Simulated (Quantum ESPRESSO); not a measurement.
# CrPdO2: parallel and opposed starts

Does CrPdO2 prefer parallel or opposed moments?

Calculated with Quantum ESPRESSO 7.5; PBEsol with U = 3.5 eV on Cr d (ortho-atomic projectors); plane waves with GBRV 1.5 PBEsol potentials, no spin-orbit coupling.

Experimental background.

“Magnetic structure of the conductive triangular-lattice antiferromagnet PdCrO2” (2014, arxiv:1403.2804) reports for PdCrO2, delafossite, by single-crystal neutron diffraction, magnetic refinement (NaCl-flux-grown single crystal, zero field, 2 K): moment (ordered moment per Cr, 120-degree structure models (3) and (4)) 2.2 μB [model-dependent refined moment; no uncertainty given; coplanar and non-coplanar models …].

### Step 1. Starting point

It takes space group R-3m (No. 166, trigonal). The conventional cell has a = 2.944 Å, b = 2.944 Å, c = 18.058 Å, α = 90.00°, β = 90.00°, γ = 120.00°. Cr has 6 O at 1.97 Å nearest. Nearest to Pd lie 2 O at 2.01 Å. O has 3 Cr at 1.97 Å and 1 Pd at 2.01 Å nearest. Farther neighbours and most contacts between anions are not listed.

As a file:

```cif
data_structure
_symmetry_space_group_name_H-M 'P 1'
_symmetry_Int_Tables_number 1
_cell_length_a 6.2548
_cell_length_b 6.2548
_cell_length_c 6.2548
_cell_angle_alpha 27.224
_cell_angle_beta 27.224
_cell_angle_gamma 27.224
_cell_volume 45.18
loop_
_atom_site_label
_atom_site_type_symbol
_atom_site_fract_x
_atom_site_fract_y
_atom_site_fract_z
_atom_site_occupancy
Cr1 Cr 0.50000 0.50000 0.50000 1
Pd2 Pd 0.00000 0.00000 0.00000 1
O3 O 0.88867 0.88867 0.88867 1
O4 O 0.11133 0.11133 0.11133 1
```

The cell comes from Materials Project 2023-11-01, a database of computed structures, and need not be the stable phase.

### Step 2. Run 1, typed as ferro +

The signs are those of the starting moments on the seeded atoms, the atoms that are given a moment.

pw.in reads:

```
&CONTROL
  calculation = 'scf'
  prefix = 'pwscf'
  outdir = './tmp'
  pseudo_dir = './pseudo'
  disk_io = 'nowf'
/
&SYSTEM
  ibrav = 0
  celldm(1) = 8
  nat = 4
  ntyp = 3
  ecutwfc = 40
  ecutrho = 280
  nbnd = 31
  occupations = 'smearing'
  smearing = 'fd'
  degauss = 0.00367493
  nspin = 2
  starting_magnetization(1) = 0.2143
  starting_magnetization(2) = 0
  starting_magnetization(3) = 0
/
&ELECTRONS
  conv_thr = 8d-09
  electron_maxstep = 150
  mixing_beta = 0.3
/
ATOMIC_SPECIES
Cr     51.9961 cr_pbesol_v1.5.uspp.F.UPF
Pd    106.4200 pd_pbesol_v1.4.uspp.F.UPF
O      15.9990 o_pbesol_v1.2.uspp.F.UPF
CELL_PARAMETERS alat
   0.3477229035402    0.2007579119502    1.4218766217815
  -0.3477229035402    0.2007579119502    1.4218766217815
   0.0000000000000   -0.4015158239240    1.4218766217815
ATOMIC_POSITIONS crystal
Cr      0.5000000000    0.5000000000    0.5000000000
Pd      0.0000000000    0.0000000000    0.0000000000
O       0.8886740900    0.8886740900    0.8886740900
O       0.1113259100    0.1113259100    0.1113259100
K_POINTS automatic
8 8 8 0 0 0
HUBBARD {ortho-atomic}
U Cr-3d 3.5000
```

On the command line:

```console
$ OMP_NUM_THREADS=1 mpirun -n 4 pw.x -nk 4 -in pw.in > pw.out
```

What it wrote:

```text
Program PWSCF v.7.5 starts

     Message from routine setup:
     using ibrav=0 with symmetry is DISCOURAGED, use correct ibrav instead

     K-points division:     npool     =       4
     Subspace diagonalization in iterative solution of the eigenvalue problem:

     G-vector sticks info
     --------------------
     sticks:   dense  smooth     PW     G-vecs:    dense   smooth      PW
     Sum        1415     817    281                24079    10449    2169

     Using Slab Decomposition

     bravais-lattice index     =            0
     lattice parameter (alat)  =       8.0000  a.u.
     unit-cell volume          =     304.9222 (a.u.)^3
     number of atoms/cell      =            4
     number of atomic types    =            3
     number of electrons       =        42.00
     number of Kohn-Sham states=           31
     kinetic-energy cutoff     =      40.0000  Ry
     charge density cutoff     =     280.0000  Ry
     scf convergence threshold =      8.0E-09
     mixing beta               =       0.3000
     number of iterations used =            8  plain     mixing
     Exchange-correlation= SLA  PW   PSX  PSC
                           (   1   4  10   8   0   0   0)
     Hubbard projectors: ortho-atomic
     Hubbard parameters of DFT+U (Dudarev formulation) in eV:
     U(Cr-3d) =  3.5000

     Internal variables: lda_plus_u =T, lda_plus_u_kind = 0

     Internal variables: orbital_resolved =F, hub_pot_fix =F, apply_U = F

     celldm(1)=   8.000000  celldm(2)=   0.000000  celldm(3)=   0.000000
     celldm(4)=   0.000000  celldm(5)=   0.000000  celldm(6)=   0.000000

     crystal axes: (cart. coord. in units of alat)
               a(1) = (   0.347723   0.200758   1.421877 )
               a(2) = (  -0.347723   0.200758   1.421877 )
               a(3) = (   0.000000  -0.401516   1.421877 )

     reciprocal axes: (cart. coord. in units 2 pi/alat)
               b(1) = (  1.437927  0.830187  0.234432 )
               b(2) = ( -1.437927  0.830187  0.234432 )
               b(3) = (  0.000000 -1.660375  0.234432 )

     PseudoPot. # 1 for Cr read from file:
     cr_pbesol_v1.5.uspp.F.UPF
     Pseudo is Ultrasoft + core correction, Zval = 14.0
     Generated by new atomic code, or converted to UPF format
     Using radial grid of  857 points,  6 beta functions with:
                l(1) =   0
                l(2) =   0
                l(3) =   1
                l(4) =   1
                l(5) =   2
                l(6) =   2
     Q(r) pseudized with  8 coefficients,  rinner =    0.950   0.950   0.950
                                                       0.950   0.950

     PseudoPot. # 2 for Pd read from file:
     pd_pbesol_v1.4.uspp.F.UPF
     Pseudo is Ultrasoft + core correction, Zval = 16.0
     Generated by new atomic code, or converted to UPF format
     Using radial grid of  887 points,  6 beta functions with:
                l(1) =   0
                l(2) =   0
                l(3) =   1
                l(4) =   1
                l(5) =   2
                l(6) =   2
     Q(r) pseudized with  8 coefficients,  rinner =    1.130   1.130   1.130
                                                       1.130   1.130

     PseudoPot. # 3 for O  read from file:
     o_pbesol_v1.2.uspp.F.UPF
     Pseudo is Ultrasoft + core correction, Zval =  6.0
     Generated by new atomic code, or converted to UPF format
     Using radial grid of  737 points,  5 beta functions with:
                l(1) =   0
                l(2) =   0
                l(3) =   1
                l(4) =   1
                l(5) =   2
     Q(r) pseudized with  8 coefficients,  rinner =    0.900   0.900   0.900
                                                       0.900   0.900

     atomic species   valence    mass     pseudopotential
     Cr               14.00    51.99610     Cr( 1.00)
     Pd               16.00   106.42000     Pd( 1.00)
     O                 6.00    15.99900     O ( 1.00)

     Starting magnetic structure
     atomic species   magnetization
     Cr              0.214
     Pd              0.000
     O               0.000

     12 Sym. Ops., with inversion, found

   Cartesian axes

     site n.     atom                  positions (alat units)
         1        Cr     tau(   1) = (   0.0000000  -0.0000000   2.1328149  )
         2        Pd     tau(   2) = (   0.0000000   0.0000000   0.0000000  )
         3        O      tau(   3) = (  -0.0000000  -0.0000000   3.7907547  )
         4        O      tau(   4) = (  -0.0000000  -0.0000000   0.4748751  )

     number of k points=    65  Fermi-Dirac smearing, width (Ry)=  0.0037
                       cart. coord. in units 2pi/alat
        k(    1) = (   0.0000000   0.0000000   0.0000000), wk =   0.0019531
        k(    2) = (   0.0000000  -0.2075468   0.0293040), wk =   0.0117188
        k(    3) = (   0.0000000  -0.4150936   0.0586080), wk =   0.0117188
        k(    4) = (   0.0000000  -0.6226405   0.0879120), wk =   0.0117188
        k(    5) = (   0.0000000   0.8301873  -0.1172160), wk =   0.0058594
        [... 60 further k-points ...]

     Dense  grid:    24079 G-vectors     FFT dimensions: (  64,  64,  64)

     Smooth grid:    10449 G-vectors     FFT dimensions: (  48,  48,  48)

     Check: negative core charge=   -0.000005
     Generating pointlists ...
     new r_m :   0.1921 (alat units)  1.5370 (a.u.) for type    1
     new r_m :   0.1959 (alat units)  1.5671 (a.u.) for type    2
     new r_m :   0.1921 (alat units)  1.5370 (a.u.) for type    3

     Initial potential from superposition of free atoms

     starting charge      40.5000, renormalised to      42.0000

     negative rho (up, down):  3.949E-02 3.924E-02

     STARTING HUBBARD OCCUPATIONS:

     =================== HUBBARD OCCUPATIONS ===================
     ------------------------ ATOM    1 ------------------------
     Tr[ns(  1)] (up, down, total) =   3.40000  0.00000  3.40000
     Atomic magnetic moment for atom   1 =   3.40000
     [... lines left out ...]
     Number of occupied Hubbard levels =    3.4000

     Atomic wfc used for Hubbard projectors are orthogonalized

     Starting wfcs are   30 randomized atomic wfcs +    1 random wfcs

     Self-consistent Calculation

     iteration #  1     ecut=    40.00 Ry     beta= 0.30
     Davidson diagonalization with overlap
     ethr =  1.00E-02,  avg # of iterations =  5.8

     =================== HUBBARD OCCUPATIONS ===================
     ------------------------ ATOM    1 ------------------------
     Tr[ns(  1)] (up, down, total) =   4.89639  2.58529  7.48168
     Atomic magnetic moment for atom   1 =   2.31109
     [... lines left out ...]
     Number of occupied Hubbard levels =    7.4817

     negative rho (up, down):  3.749E-02 3.787E-02

     total energy              =    -425.28446545 Ry
     estimated scf accuracy    <      31.10005405 Ry

     total magnetization       =     2.52 Bohr mag/cell
     absolute magnetization    =     2.63 Bohr mag/cell

     iteration #  2     ecut=    40.00 Ry     beta= 0.30
     Davidson diagonalization with overlap
     ethr =  1.00E-02,  avg # of iterations =  3.4

     negative rho (up, down):  3.884E-02 3.944E-02

     total energy              =    -435.95258842 Ry
     estimated scf accuracy    <      61.58573732 Ry

     total magnetization       =     0.31 Bohr mag/cell
     absolute magnetization    =     0.35 Bohr mag/cell

     iteration #  3     ecut=    40.00 Ry     beta= 0.30
     Davidson diagonalization with overlap
     ethr =  1.00E-02,  avg # of iterations =  4.8

     negative rho (up, down):  3.896E-02 3.967E-02

     total energy              =    -438.67944267 Ry
     estimated scf accuracy    <      14.01712623 Ry

     total magnetization       =     0.00 Bohr mag/cell
     absolute magnetization    =     0.52 Bohr mag/cell

     [... further iterations left out ...]

     iteration # 15     ecut=    40.00 Ry     beta= 0.30
     Davidson diagonalization with overlap
     ethr =  6.91E-09,  avg # of iterations =  1.9

     negative rho (up, down):  3.889E-02 4.303E-02

     total energy              =    -438.45504889 Ry
     estimated scf accuracy    <       0.00000065 Ry

     total magnetization       =     2.91 Bohr mag/cell
     absolute magnetization    =     3.20 Bohr mag/cell

     iteration # 16     ecut=    40.00 Ry     beta= 0.30
     Davidson diagonalization with overlap
     ethr =  1.54E-09,  avg # of iterations =  2.0

     negative rho (up, down):  3.888E-02 4.304E-02

     total energy              =    -438.45504931 Ry
     estimated scf accuracy    <       0.00000056 Ry

     total magnetization       =     2.91 Bohr mag/cell
     absolute magnetization    =     3.20 Bohr mag/cell

     iteration # 17     ecut=    40.00 Ry     beta= 0.30
     Davidson diagonalization with overlap
     ethr =  1.34E-09,  avg # of iterations =  1.0

     negative rho (up, down):  3.888E-02 4.304E-02

     total energy              =    -438.45504944 Ry
     estimated scf accuracy    <       0.00000003 Ry

     total magnetization       =     2.91 Bohr mag/cell
     absolute magnetization    =     3.20 Bohr mag/cell

     iteration # 18     ecut=    40.00 Ry     beta= 0.30
     Davidson diagonalization with overlap
     ethr =  6.93E-11,  avg # of iterations =  2.0

     negative rho (up, down):  3.888E-02 4.304E-02

     Magnetic moment per site  (integrated on atomic sphere of radius R)
     atom   1 (R=0.192)  charge= 10.8804  magn=  2.4714
     atom   2 (R=0.196)  charge= 11.9769  magn= -0.0348
     atom   3 (R=0.192)  charge=  5.4766  magn= -0.0363
     atom   4 (R=0.192)  charge=  5.4766  magn= -0.0363

     End of self-consistent calculation

     =================== HUBBARD OCCUPATIONS ===================
     ------------------------ ATOM    1 ------------------------
     Tr[ns(  1)] (up, down, total) =   3.59639  0.57297  4.16937
     Atomic magnetic moment for atom   1 =   3.02342
     [... lines left out ...]
     Number of occupied Hubbard levels =    4.1694

     Number of k-points >= 100: set verbosity='high' to print the bands.

     the Fermi energy is    12.8935 ev

!    total energy              =    -438.45504950 Ry
     estimated scf accuracy    <          2.8E-09 Ry
     smearing contrib. (-TS)   =      -0.00088630 Ry
     internal energy E=F+TS    =    -438.45416320 Ry

     The total energy is F=E-TS. E is the sum of the following terms:
     one-electron contribution =    -159.52933310 Ry
     hartree contribution      =     105.63004629 Ry
     xc contribution           =     -67.86751240 Ry
     ewald contribution        =    -316.81187661 Ry
     Hubbard energy            =       0.12451261 Ry

     total magnetization       =     2.91 Bohr mag/cell
     absolute magnetization    =     3.20 Bohr mag/cell

     convergence has been achieved in  18 iterations

=------------------------------------------------------------------------------=
   JOB DONE.
=------------------------------------------------------------------------------=
```

It took 2 min on 4 MPI ranks of Arm Neoverse V1, shared host; peak memory 0.58 GiB; 8.1 min of CPU time.

Spin moment in the atom's sphere by atom:

| atom | spin moment in the atom's sphere (μB) |
| --- | --- |
| Cr1 | 2.47 |
| Pd2 | -0.03 |
| O3 | -0.04 |
| O4 | -0.04 |

Numbers from this step:

```
smearing term TS       : 0.01206 eV
magnetization          : 2.908 μB
absolute magnetization : 3.203 μB
final state            : ferromagnetic
```

[end of part 1 of 2]

[Logs and program files are shortened in this print: banners, set-up blocks, solver, clock and traceback lines can be left out without a mark of their own.]

[Logs are printed without paths, hosts, clocks, repeated set-up lines and the standing remarks that a program may print on its own settings, such as how far it seeks lower states.]

[Hosts, paths, dates, database ids (printed as entryN), source tags and the programs' standing remarks are cut or masked in the printed files.]

[Where a cell is said to come from a database of computed structures, the database is the Materials Project.]
